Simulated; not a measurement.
# Bands by layer and vacuum level of the (100) face of K2S (18-atom slab)

Aim: the bands that angle-resolved photoemission would see on the (100) face of K2S (18-atom slab), and the vacuum level.

Main program and level: unnamed code; DFT, PBEsol, plane-wave PAW, default files, scalar-relativistic.

### Step 1. The starting structure

The cell holds 18 atoms: 6 S and 12 K. Cell: a = 5.226 Å, b = 7.391 Å, c = 34.325 Å, α = 90.0°, β = 90.0°, γ = 135.0°. It derives from K2S. How the cell was made: stoichiometric; faces unlike. Regions: L1, 1 atom (1 S); L2, 2 atoms (2 K); L3, 1 atom (1 S); mid, 3 atoms (2 K and 1 S); rest, 11 atoms (8 K and 3 S). Vacuum lies along c.

### Step 2. Bands by layer

This is the main run. States are solved along the surface zone's path and weighed by where they lie along the normal, since photoemission sees the top layers.

input.yaml

```yaml
crystal:
  lattice:
    - [5.2262262197, 0.0, 0.0]
    - [-5.2262262197, 5.2262262197, 0.0]
    - [0.0, 0.0, 34.32525]
  atoms:
    - { symbol: S, position: [1.0, 1.0, 0.7777756586] }
    - { symbol: K, position: [0.5, 0.5, 0.7392495235] }
    - { symbol: K, position: [0.5, 1.0, 0.7392495235] }
    - { symbol: S, position: [1.0, 0.5, 0.6822314625] }
    - { symbol: K, position: [0.5, 1.0, 0.632174504] }
    - { symbol: K, position: [0.5, 0.5, 0.632174504] }
    - { symbol: S, position: [1.0, 1.0, 0.5762780126] }
    - { symbol: K, position: [0.5, 0.5, 0.5257147058] }
    - { symbol: K, position: [0.5, 1.0, 0.5257147058] }
    - { symbol: S, position: [1.0, 0.5, 0.4697123094] }
    - { symbol: K, position: [0.5, 1.0, 0.419254048] }
    - { symbol: K, position: [0.5, 0.5, 0.419254048] }
    - { symbol: S, position: [1.0, 1.0, 0.365423413] }
    - { symbol: K, position: [0.5, 0.5, 0.311592778] }
    - { symbol: K, position: [0.5, 1.0, 0.311592778] }
    - { symbol: S, position: [1.0, 0.5, 0.257762143] }
    - { symbol: K, position: [0.5, 1.0, 0.203931508] }
    - { symbol: K, position: [0.5, 0.5, 0.203931508] }
kpoints:
  mp_grid: { grid: [8, 8, 1] }
scf:
  occupations: { method: fermi_dirac, width: 0.02 }
  n_extra_bands: 32
hamiltonian:
  xc: pbesol
  pseudopotentials: { kind: paw }
output:
  forces: true
  write_potential: true
  volumetric_format: []
  dos:
    projected:
      site_lists:
        layer_1: [0]
        layer_2: [1, 2]
        layer_3: [3]
        middle: [7, 8, 9]
        other_layers: [4, 5, 6, 10, 11, 12, 13, 14, 15, 16, 17]
    de: 0.05
    e_range: [-30, 12]
    method: { smearing: { sigma: 0.12, scheme: gaussian } }
  eigenstates:
    kpoints:
      - [0.5, 0.0, 0.0]
      - [0.45, 0.0, 0.0]
      - [0.4, 0.0, 0.0]
      - [0.35, 0.0, 0.0]
      - [0.3, 0.0, 0.0]
      - [0.25, 0.0, 0.0]
      # [... 22 more points ...]
      - [0.07142857, 0.07142857, 0.0]
      - [0.03571429, 0.03571429, 0.0]
    e_range: [-8.0, 6.0]
    unfold:
      supercell_matrix: [[1, 0, 0], [0, 1, 0], [0, 0, 1]]
      layers:
        axis: 3
        edges: [0.087399, 0.284677, 0.423817, 0.55789, 0.710739, 0.894307]
efield:
  axis: 3
  dipole_correction: true
```

The run is started by

```console
dft run input.yaml --threads 8 --pin off --max-ram 20480MiB --backend cpu --events-out ev --progress --plain --runs-dir out
```

Numbers of over 12 decimals in the logs are rounded to 6 here.

The log of the run:

```text
scf.n_extra_bands = 32 over 72 filled bands (N_el = 144.0): the run solves 104 bands
Engine: dft, aarch64-unknown-linux-gnu
Pseudopotentials: kind: paw
Pseudopotential: S, paw, valence charge 6, recommended cutoff 420 eV (normal), S.paw
Pseudopotential: K, paw, valence charge 9, recommended cutoff 420 eV (normal), K.paw
Functional definition: PBEsol
  exchange = pbesol_x
  correlation = pbesol_c
Crystal: 18 atoms, lattice volume = 937.541 Å³
Basis set: ecut = 420 eV, 18419 PW (Γ), exchange–correlation on 72×100×480 points (8 copies of the dense FFT grid, shifted against one another)
Bands: 104, of which v1, the nominal top of the filled ones, is band 72 counted from 1 (71 counted from 0)
Symmetry: 8 space group operations
Space group: P4mm (ITA 99), of the structure as read, at distance tolerance 9.8e-5 Å
k-points: 15 of 64
Non-local potential: S, projectors of the file, l = 0: 2, l = 1: 2, l = 2: 2
Non-local potential: K, projectors of the file, l = 0: 3, l = 1: 2, l = 2: 2
PAW form: soft (Blöchl's): semilocal exchange-correlation on the pseudo side does not see the compensation charge
PAW frozen core: S, regenerated for the run's functional, and the local potential with it (the file was generated under x = pbe(κ = 0.804, μ = 0.219515), c = pbe(β = 0.066725))
PAW frozen core: K, regenerated for the run's functional, and the local potential with it (the file was generated under x = pbe(κ = 0.804, μ = 0.219515), c = pbe(β = 0.066725))
PAW one-centre angular grid: S, 110 points (default); XC on 64 Gauss nodes
PAW one-centre angular grid: K, 110 points (default); XC on 64 Gauss nodes
Initial density: superposition of atomic densities (neutral atoms: chi_scale 0, normalization atom), corrected by the library's trained network
Initial wavefunctions: pseudopotential atomic-orbital guess
Functional: x = pbesol(κ = 0.804, μ = 0.123457), c = pbesol(β = 0.046)
SCF iter   1: F=—  HF=-23517.650288 eV  |F-HF|=—  |Δ(HF+E_count)|=         —  Δρ=5.18e-3  dr2=1.14e1  ethr=1.77e-3  p=-0.422 e·Å  D=-8.15e-2 V/Å  ΔV_dip=2.80 eV  dr2_dipole=1.80e1  V_vac-E_F(+/−)=6.37/3.57 eV  ⟨swp⟩=9.4  Hψ=8316  notcnv=0  defer=232
efield: sawtooth ramp at fractional position 0.9409 (placed from the atoms, in the widest stretch of the axis that holds none; the zero of the levels goes with the place), width 0.1000; the density the first Hamiltonian is built on has a dipole p = -0.422 e·Å; the dipole correction subtracts the counter field D = -8.15e-2 V/Å, which shifts the + side's vacuum level by +2.80 eV against the − side's; the planar-averaged density in the ramp window peaks in size at 2.5e-4 e/Å³
preconditioner: auto → LDOS  [metal: Δε(μ)=0.014 eV  Ē_g=13.938 eV  σ=0.020 eV  W_gap=0.17  n_scr=132 (ndim 8)  ℏωp=13.3 eV  f_vac=0.375  D(μ)=6.70/eV (n_scr^D=12)  β→1.0]
SCF iter   2: F=—  HF=-23517.864446 eV  |F-HF|=—  |Δ(HF+E_count)|=   2.14e-1  Δρ=1.22e-2  dr2=2.88e1  ethr=1.77e-3  p=-0.550 e·Å  D=-1.06e-1 V/Å  ΔV_dip=3.64 eV  dr2_dipole=3.40e0  V_vac-E_F(+/−)=5.85/2.20 eV  ⟨swp⟩=2.1  Hψ=2201  notcnv=0  defer=382
SCF iter   3: F=—  HF=-23517.579379 eV  |F-HF|=—  |Δ(HF+E_count)|=   2.85e-1  Δρ=9.06e-3  dr2=1.24e1  ethr=1.77e-3  p=-0.598 e·Å  D=-1.15e-1 V/Å  ΔV_dip=3.96 eV  dr2_dipole=1.53e1  V_vac-E_F(+/−)=6.17/2.20 eV  ⟨swp⟩=1.2  Hψ=1810  notcnv=0  defer=372
SCF iter   4: F=—  HF=-23517.300655 eV  |F-HF|=—  |Δ(HF+E_count)|=   2.79e-1  Δρ=3.39e-3  dr2=9.04e-1  ethr=1.77e-3  p=-0.543 e·Å  D=-1.05e-1 V/Å  ΔV_dip=3.60 eV  dr2_dipole=1.09e0  V_vac-E_F(+/−)=6.31/2.71 eV  ⟨swp⟩=1.6  Hψ=1208  notcnv=0  defer=372
SCF iter   5: F=—  HF=-23517.305793 eV  |F-HF|=—  |Δ(HF+E_count)|=   5.14e-3  Δρ=1.35e-3  dr2=7.76e-1  ethr=6.28e-4  p=-0.519 e·Å  D=-1.00e-1 V/Å  ΔV_dip=3.44 eV  dr2_dipole=1.10e0  V_vac-E_F(+/−)=6.32/2.88 eV  ⟨swp⟩=1.3  Hψ=1809  notcnv=0  defer=353
SCF iter   6: F=—  HF=-23517.293632 eV  |F-HF|=—  |Δ(HF+E_count)|=   1.22e-2  Δρ=3.16e-3  dr2=1.21e0  ethr=5.39e-4  p=-0.549 e·Å  D=-1.06e-1 V/Å  ΔV_dip=3.64 eV  dr2_dipole=1.66e0  V_vac-E_F(+/−)=6.31/2.67 eV  ⟨swp⟩=1.1  Hψ=1190  notcnv=0  defer=354
SCF iter   7: F=—  HF=-23517.297306 eV  |F-HF|=—  |Δ(HF+E_count)|=   3.67e-3  Δρ=1.81e-3  dr2=1.74e-1  ethr=5.39e-4  p=-0.540 e·Å  D=-1.04e-1 V/Å  ΔV_dip=3.58 eV  dr2_dipole=3.12e-2  V_vac-E_F(+/−)=6.31/2.73 eV  ⟨swp⟩=1.5  Hψ=1814  notcnv=0  defer=353
SCF iter   8: F=—  HF=-23517.306714 eV  |F-HF|=—  |Δ(HF+E_count)|=   9.41e-3  Δρ=1.19e-3  dr2=6.39e-1  ethr=1.21e-4  p=-0.527 e·Å  D=-1.02e-1 V/Å  ΔV_dip=3.49 eV  dr2_dipole=8.57e-1  V_vac-E_F(+/−)=6.31/2.82 eV  ⟨swp⟩=1.7  Hψ=1245  notcnv=0  defer=360  recentre
SCF iter   9: F=—  HF=-23517.292218 eV  |F-HF|=—  |Δ(HF+E_count)|=   1.45e-2  Δρ=1.30e-3  dr2=1.29e-1  ethr=1.21e-4  p=-0.538 e·Å  D=-1.04e-1 V/Å  ΔV_dip=3.57 eV  dr2_dipole=2.34e-2  V_vac-E_F(+/−)=6.32/2.75 eV  ⟨swp⟩=1.2  Hψ=1197  notcnv=0  defer=360
SCF iter  10: F=—  HF=-23517.282152 eV  |F-HF|=—  |Δ(HF+E_count)|=   1.01e-2  Δρ=9.79e-4  dr2=1.15e-1  ethr=8.99e-5  p=-0.541 e·Å  D=-1.04e-1 V/Å  ΔV_dip=3.58 eV  dr2_dipole=1.33e-1  V_vac-E_F(+/−)=6.33/2.74 eV  ⟨swp⟩=1.5  Hψ=1782  notcnv=0  defer=358
SCF iter  11: F=—  HF=-23517.272041 eV  |F-HF|=—  |Δ(HF+E_count)|=   1.01e-2  Δρ=6.75e-4  dr2=4.37e-2  ethr=7.98e-5  p=-0.546 e·Å  D=-1.05e-1 V/Å  ΔV_dip=3.62 eV  dr2_dipole=5.08e-2  V_vac-E_F(+/−)=6.34/2.72 eV  ⟨swp⟩=2.2  Hψ=1472  notcnv=0  defer=364
SCF iter  12: F=—  HF=-23517.270912 eV  |F-HF|=—  |Δ(HF+E_count)|=   1.13e-3  Δρ=7.65e-4  dr2=2.09e-2  ethr=3.03e-5  p=-0.550 e·Å  D=-1.06e-1 V/Å  ΔV_dip=3.64 eV  dr2_dipole=2.67e-4  V_vac-E_F(+/−)=6.35/2.71 eV  ⟨swp⟩=1.8  Hψ=1727  notcnv=0  defer=370
SCF iter  13: F=—  HF=-23517.270604 eV  |F-HF|=—  |Δ(HF+E_count)|=   3.08e-4  Δρ=9.04e-4  dr2=6.21e-2  ethr=1.45e-5  p=-0.553 e·Å  D=-1.07e-1 V/Å  ΔV_dip=3.66 eV  dr2_dipole=5.49e-3  V_vac-E_F(+/−)=6.35/2.69 eV  ⟨swp⟩=2.0  Hψ=1561  notcnv=0  defer=370  recentre
SCF iter  14: F=—  HF=-23517.269616 eV  |F-HF|=—  |Δ(HF+E_count)|=   9.89e-4  Δρ=2.47e-4  dr2=3.09e-3  ethr=1.45e-5  p=-0.552 e·Å  D=-1.06e-1 V/Å  ΔV_dip=3.65 eV  dr2_dipole=4.99e-4  V_vac-E_F(+/−)=6.36/2.70 eV  ⟨swp⟩=1.7  Hψ=1184  notcnv=0  defer=370
SCF iter  15: F=—  HF=-23517.269566 eV  |F-HF|=—  |Δ(HF+E_count)|=   5.00e-5  Δρ=2.29e-4  dr2=4.43e-3  ethr=2.14e-6  p=-0.553 e·Å  D=-1.07e-1 V/Å  ΔV_dip=3.66 eV  dr2_dipole=8.13e-4  V_vac-E_F(+/−)=6.36/2.69 eV  ⟨swp⟩=2.0  Hψ=1309  notcnv=0  defer=370
SCF iter  16: F=—  HF=-23517.269509 eV  |F-HF|=—  |Δ(HF+E_count)|=   5.64e-5  Δρ=1.68e-4  dr2=2.48e-3  ethr=2.14e-6  p=-0.554 e·Å  D=-1.07e-1 V/Å  ΔV_dip=3.67 eV  dr2_dipole=1.76e-4  V_vac-E_F(+/−)=6.36/2.69 eV  ⟨swp⟩=1.0  Hψ=1174  notcnv=0  defer=370
SCF iter  17: F=—  HF=-23517.269491 eV  |F-HF|=—  |Δ(HF+E_count)|=   1.83e-5  Δρ=1.34e-4  dr2=1.49e-3  ethr=1.72e-6  p=-0.554 e·Å  D=-1.07e-1 V/Å  ΔV_dip=3.67 eV  dr2_dipole=1.70e-5  V_vac-E_F(+/−)=6.37/2.69 eV  ⟨swp⟩=1.0  Hψ=1174  notcnv=0  defer=370
SCF iter  18: F=—  HF=-23517.269455 eV  |F-HF|=—  |Δ(HF+E_count)|=   3.58e-5  Δρ=3.23e-5  dr2=6.54e-5  ethr=1.03e-6  p=-0.554 e·Å  D=-1.07e-1 V/Å  ΔV_dip=3.67 eV  dr2_dipole=8.67e-6  V_vac-E_F(+/−)=6.37/2.70 eV  ⟨swp⟩=1.0  Hψ=1174  notcnv=0  defer=370
SCF iter  19: F=—  HF=-23517.269731 eV  |F-HF|=—  |Δ(HF+E_count)|=   2.76e-4  Δρ=1.21e-5  dr2=6.57e-6  ethr=4.54e-8  p=-0.554 e·Å  D=-1.07e-1 V/Å  ΔV_dip=3.67 eV  dr2_dipole=6.93e-6  V_vac-E_F(+/−)=6.37/2.70 eV  ⟨swp⟩=2.0  Hψ=1387  notcnv=0  defer=370
SCF iter  20: F=—  HF=-23517.269731 eV  |F-HF|=—  |Δ(HF+E_count)|=   3.89e-7  Δρ=6.38e-6  dr2=3.33e-6  ethr=4.56e-9  p=-0.554 e·Å  D=-1.07e-1 V/Å  ΔV_dip=3.67 eV  dr2_dipole=9.94e-7  V_vac-E_F(+/−)=6.37/2.70 eV  ⟨swp⟩=2.0  Hψ=1502  notcnv=0  defer=370
SCF iter  21: F=—  HF=-23517.269731 eV  |F-HF|=—  |Δ(HF+E_count)|=   1.61e-7  Δρ=3.62e-6  dr2=3.35e-7  ethr=2.31e-9  p=-0.554 e·Å  D=-1.07e-1 V/Å  ΔV_dip=3.67 eV  dr2_dipole=1.02e-7  V_vac-E_F(+/−)=6.37/2.70 eV  ⟨swp⟩=1.9  Hψ=1238  notcnv=0  defer=370
SCF iter  22: F=-23517.269731 eV  HF=-23517.269731 eV  |F-HF|=2.03e-8  |Δ(HF+E_count)|=   6.26e-8  Δρ=1.11e-6  dr2=4.13e-8  ethr=6.94e-11  p=-0.554 e·Å  D=-1.07e-1 V/Å  ΔV_dip=3.67 eV  dr2_dipole=4.70e-9  V_vac-E_F(+/−)=6.37/2.70 eV  ⟨swp⟩=26.1  Hψ=15395  notcnv=0
WARN: efield: at this solve's end the planar-averaged density reaches 1.91e-4 e/Å³ inside the ramp window [0.9117, 0.0700] (bound 1e-5 e/Å³); the window's nearer edge stands 4.60 Å from this solve's nearest atom along the axis. Its work functions, free energy, forces, stress, dipole, levels and responses can be off, and this figure does not tell by how much. The cell may have no vacuum along `efield.axis`. A short vacuum, a low `basis.ecutwfc` or `basis.ecutrho_ratio` and negative occupations (`scf.occupations.method`) can put density there. See the manual's quickstart, § The vacuum guard
SCF 1 converged in 22 iterations: F = -23517.269731 eV  dr2 = 4.13e-8
  greatest PAW one-centre occupation: 0.987 electrons in one spin orbital (limit 2), on the K atom at site 17 (counted from 0), in its partial waves of l = 0
NSCF: frozen V_eff on 30 k-points
efield: sawtooth ramp at fractional position 0.9409 (kept from the solve that this one continues, or follows in the run), width 0.1000; the density the first Hamiltonian is built on has a dipole p = -0.554 e·Å; the dipole correction subtracts the counter field D = -1.07e-1 V/Å, which shifts the + side's vacuum level by +3.67 eV against the − side's; the planar-averaged density in the ramp window peaks in size at 1.9e-4 e/Å³
WARN: The output density's exchange-correlation potential varies sharply where the density is thin. Do not read a vacuum level from v_tot or v_xc, or from such a field of the output density. On a cell that repeats whose density bears no net charge and no dipole along the vacuum's axis use v_es (v_loc + v_h of the components); under efield.dipole_correction with no amplitude use v_es + v_field, which holds any externa [...]
SCF converged after 22 iterations
Free energy (F): -23517.269731 eV
Harris-Foulkes:  -23517.269731 eV  (|F-HF|=2.03e-8)
Internal energy: -23517.237906 eV  (E = F + TS)
E sigma→0 (E₀):  -23517.253819 eV
Entropy (-TS):   -0.031826 eV (-1.768 meV/atom)
Fermi energy:    0.622226 eV
Dipole field:    D = -0.106892 V/Å  (p = -0.553825 e·Å, saw-weighted, corrected)
Work function:   Φ+ = 6.3720 eV   Φ− = 2.7002 eV (in doubt: plateau slope 1.9e-2 eV/Å)
Levels:          The Fermi level and band energies are counted from a zero that moves with the ramp; work functions are not
Vacuum region:   at the solve's end the planar-averaged density reaches 1.91e-4 e/Å³ inside the ramp window [0.9117, 0.0700] (bound 1e-5 e/Å³)
--- Per-component energies (eV) ---
  E_band       = -1762.511654
  E_kinetic    = 3687.763610
  E_local      = -60525.140048  (includes V_loc(G=0)·N_el)
  E_nonlocal   = 335.282909
  E_hartree    = 28807.894552
  E_xc         = -2179.623701
  E_vxc        = -2489.833610  (∫ρ·V_xc dr)
  E_paw        = -12646.790604  (= ΣΔE_a)
  E_vpaw       = -382.975144  (= ΣTr[D̂ρ^β])
  E_aug_tail   = -0.000028  (compensation charges beyond the density's cutoff)
  E_efield     = 0.029600  (sawtooth field / dipole correction)
  E_vefield    = -3.365195  (∫n·V_field dr)
  E_ewald      = 19001.679487
  E_core_change = 1.666318  (= ΣΔE_core)
  E_smearing   = -0.031826  (= −TS)
  E_closure    = 0.000000  (closes the sum)
  Σ components = -23517.269731   (vs F -23517.269731, Δ=0.00e0)
--- Forces (eV/Å), atoms counted from 1 ---
  atom   1  S     -0.00000000     0.00000000     0.01323354
  atom   2  K      0.00000000     0.00000000    -0.00654696
  atom   3  K     -0.00000000     0.00000000    -0.00654696
  atom   4  S      0.00000000     0.00000000    -0.01740349
  atom   5  K     -0.00000000     0.00000000     0.00802472
  atom   6  K     -0.00000000     0.00000000     0.00802472
  atom   7  S      0.00000000     0.00000000    -0.00070432
  atom   8  K     -0.00000000     0.00000000    -0.00512403
  atom   9  K      0.00000000     0.00000000    -0.00512403
  atom  10  S      0.00000000    -0.00000000     0.01030439
  atom  11  K      0.00000000     0.00000000     0.05225230
  atom  12  K      0.00000000    -0.00000000     0.05225230
  atom  13  S      0.00000000     0.00000000    -0.38086876
  atom  14  K      0.00000000    -0.00000000     0.21959875
  atom  15  K      0.00000000     0.00000000     0.21959875
  atom  16  S      0.00000000    -0.00000000    -0.50164677
  atom  17  K     -0.00000000     0.00000000     0.17061891
  atom  18  K     -0.00000000     0.00000000     0.17061891
  max |Σ_I F_I| component: 5.62e-4 eV/Å
--- Band table (eV; the first three rows and the last of 15) ---
  k-point 0: bands = [... 68 lower, 0.2874, 0.4778, 0.4778, 0.6272, 0.6272, 1.4461, 2.2431, 2.8492, ... 28 higher]
  k-point 1: bands = [... 68 lower, 0.3050, 0.4614, 0.4818, 0.5856, 0.6237, 1.5344, 2.3885, 2.9258, ... 28 higher]
  k-point 2: bands = [... 68 lower, 0.3037, 0.4582, 0.4923, 0.5092, 0.6145, 1.7504, 2.5801, 3.0643, ... 28 higher]
  k-point 14: bands = [... 68 lower, 0.4884, 0.4884, 0.5868, 0.6861, 1.5967, 2.1302, 2.3490, 2.5682, ... 28 higher]
```

Wall time 1.8 min (8 threads of Arm Neoverse V2, shared host); peak memory 5.3 GiB.

This step gave:

```
free energy                                    : -23517.2697 eV
energy at zero smearing                        : -23517.2538 eV
smearing term TS                               : 0.03183 eV
Fermi energy                                   : 0.6222 eV
symmetry operations                            : 8
zero of energy                                 : Fermi level
share of occupied states in no projected shell : 0.0074 of the occupied states in the window
DOS at the Fermi level                         : 21.16 states/eV/cell
work function, upper face                      : 6.371 eV
work function, lower face                      : 2.701 eV
```

A(k,E), total over k along the path and E. Zero: Fermi level.

Ten even steps from '0' (0.0 eV⁻¹) to '9' (12.0 eV⁻¹), each cell a mean:
```
999998778788999999999887877899
777677765678888877888776567888
334664444457877555445644444677
444334455555555643444445555555
223344433333333443444444333333
222233222221000012211222222210
321100111111111111111111111111
121111110111101111111111111110
011100011000121111111000110001
555676666666666665556766666666
666777888876677677776678887767
444444444444444444444444444444
332112222222222222222222222222
223333222222222333333332222222
000000000000000000000000000000
000000000000000000000000000000
000000000000000000000000000000
000000000000000000000000000000
000000000000000000000000000000
000000000000000000000000000000
000000000000000000000000000000
000000000000000000000000000000
```
Columns: k along the path (Å⁻¹) from 0 to 3.40 (not evenly spaced); rows upwards: E (eV) from -7.7 to 5.7.

A(k,E), top over k along the path and E. Zero: Fermi level.

Values in eV⁻¹, 12 rows by 16 columns, each cell a mean:
```
0.92 0.85 0.91 0.72 0.65 0.80 0.89 0.81 0.86 0.85 0.83 0.90 0.72 0.66 0.83 0.88
0.17 0.17 0.19 0.43 0.51 0.33 0.16 0.15 0.17 0.17 0.17 0.19 0.44 0.50 0.29 0.16
0.05 0.04 0.04 0.11 0.15 0.08 0.03 0.02 0.03 0.03 0.03 0.04 0.11 0.14 0.07 0.03
0.03 0.03 0.03 0.04 0.05 0.04 0.03 0.03 0.03 0.03 0.03 0.03 0.04 0.05 0.04 0.03
0.39 0.33 0.29 0.34 0.37 0.32 0.30 0.30 0.30 0.32 0.31 0.30 0.34 0.37 0.31 0.30
2.32 2.39 2.44 2.40 2.36 2.42 2.43 2.45 2.43 2.41 2.41 2.44 2.40 2.37 2.42 2.44
0.09 0.09 0.08 0.08 0.08 0.08 0.08 0.08 0.08 0.08 0.08 0.08 0.08 0.08 0.08 0.08
0.02 0.02 0.02 0.02 0.02 0.02 0.02 0.02 0.02 0.02 0.02 0.02 0.02 0.02 0.02 0.02
0.01 0.01 0.01 0.01 0.01 0.01 0.01 0.01 0.01 0.01 0.01 0.01 0.01 0.01 0.01 0.01
0.01 0.01 0.01 0.01 0.01 0.01 0.01 0.01 0.01 0.01 0.01 0.01 0.01 0.01 0.01 0.01
0.00 0.00 0.00 0.00 0.00 0.00 0.00 0.00 0.00 0.00 0.00 0.00 0.00 0.00 0.00 0.00
0.00 0.00 0.00 0.00 0.00 0.00 0.00 0.00 0.00 0.00 0.00 0.00 0.00 0.00 0.00 0.00
```
Columns: k along the path (Å⁻¹) from 0 to 3.40 (not evenly spaced); rows upwards: E (eV) from -7.7 to 5.7.

A(k,E), middle over k along the path and E. Zero: Fermi level.

Ten even steps from '_' (0.00 eV⁻¹) to '@' (3.26 eV⁻¹), each cell a mean:
```
++**####**==========++++++++++##%%########**==========++++++
==++++==++**********##########**++++****++++**********######
____..::::::..::::....::--==--::........::::....::::....::--
____..................::======--::....::::::............--==
======------::::::::--::..__..::--------------::::::::--....
..________............______________________..........______
____________________________________________________________
____________________________________________________________
____________________________________________________________
........________________..................________________..
####%%%%%%@@@@@@@@@@%%%%%%%%%%%%%%%%%%%%%%%%%%@@@@@@@@%%%%%%
************++++++++**************************++++++++******
......______________________________________________________
____________________________________________________________
____________________________________________________________
____________________________________________________________
____________________________________________________________
____________________________________________________________
____________________________________________________________
____________________________________________________________
____________________________________________________________
____________________________________________________________
```
Columns: k along the path (Å⁻¹) from 0 to 3.40 (not evenly spaced); rows upwards: E (eV) from -7.7 to 5.7.

(Continued in part 2 of 3.)

[Logs are printed without paths, hosts, clocks, repeated set-up lines and the standing remarks that a program may print on its own settings, such as how far it seeks lower states.]

[Hosts, paths, dates, database ids (printed as entryN), source tags and the programs' standing remarks are cut or masked in the printed files.]

[Maps of the electrostatic potential energy from the program leave out the sawtooth potential of an applied field or a dipole correction, so their vacuum need not be flat; work functions include it.]
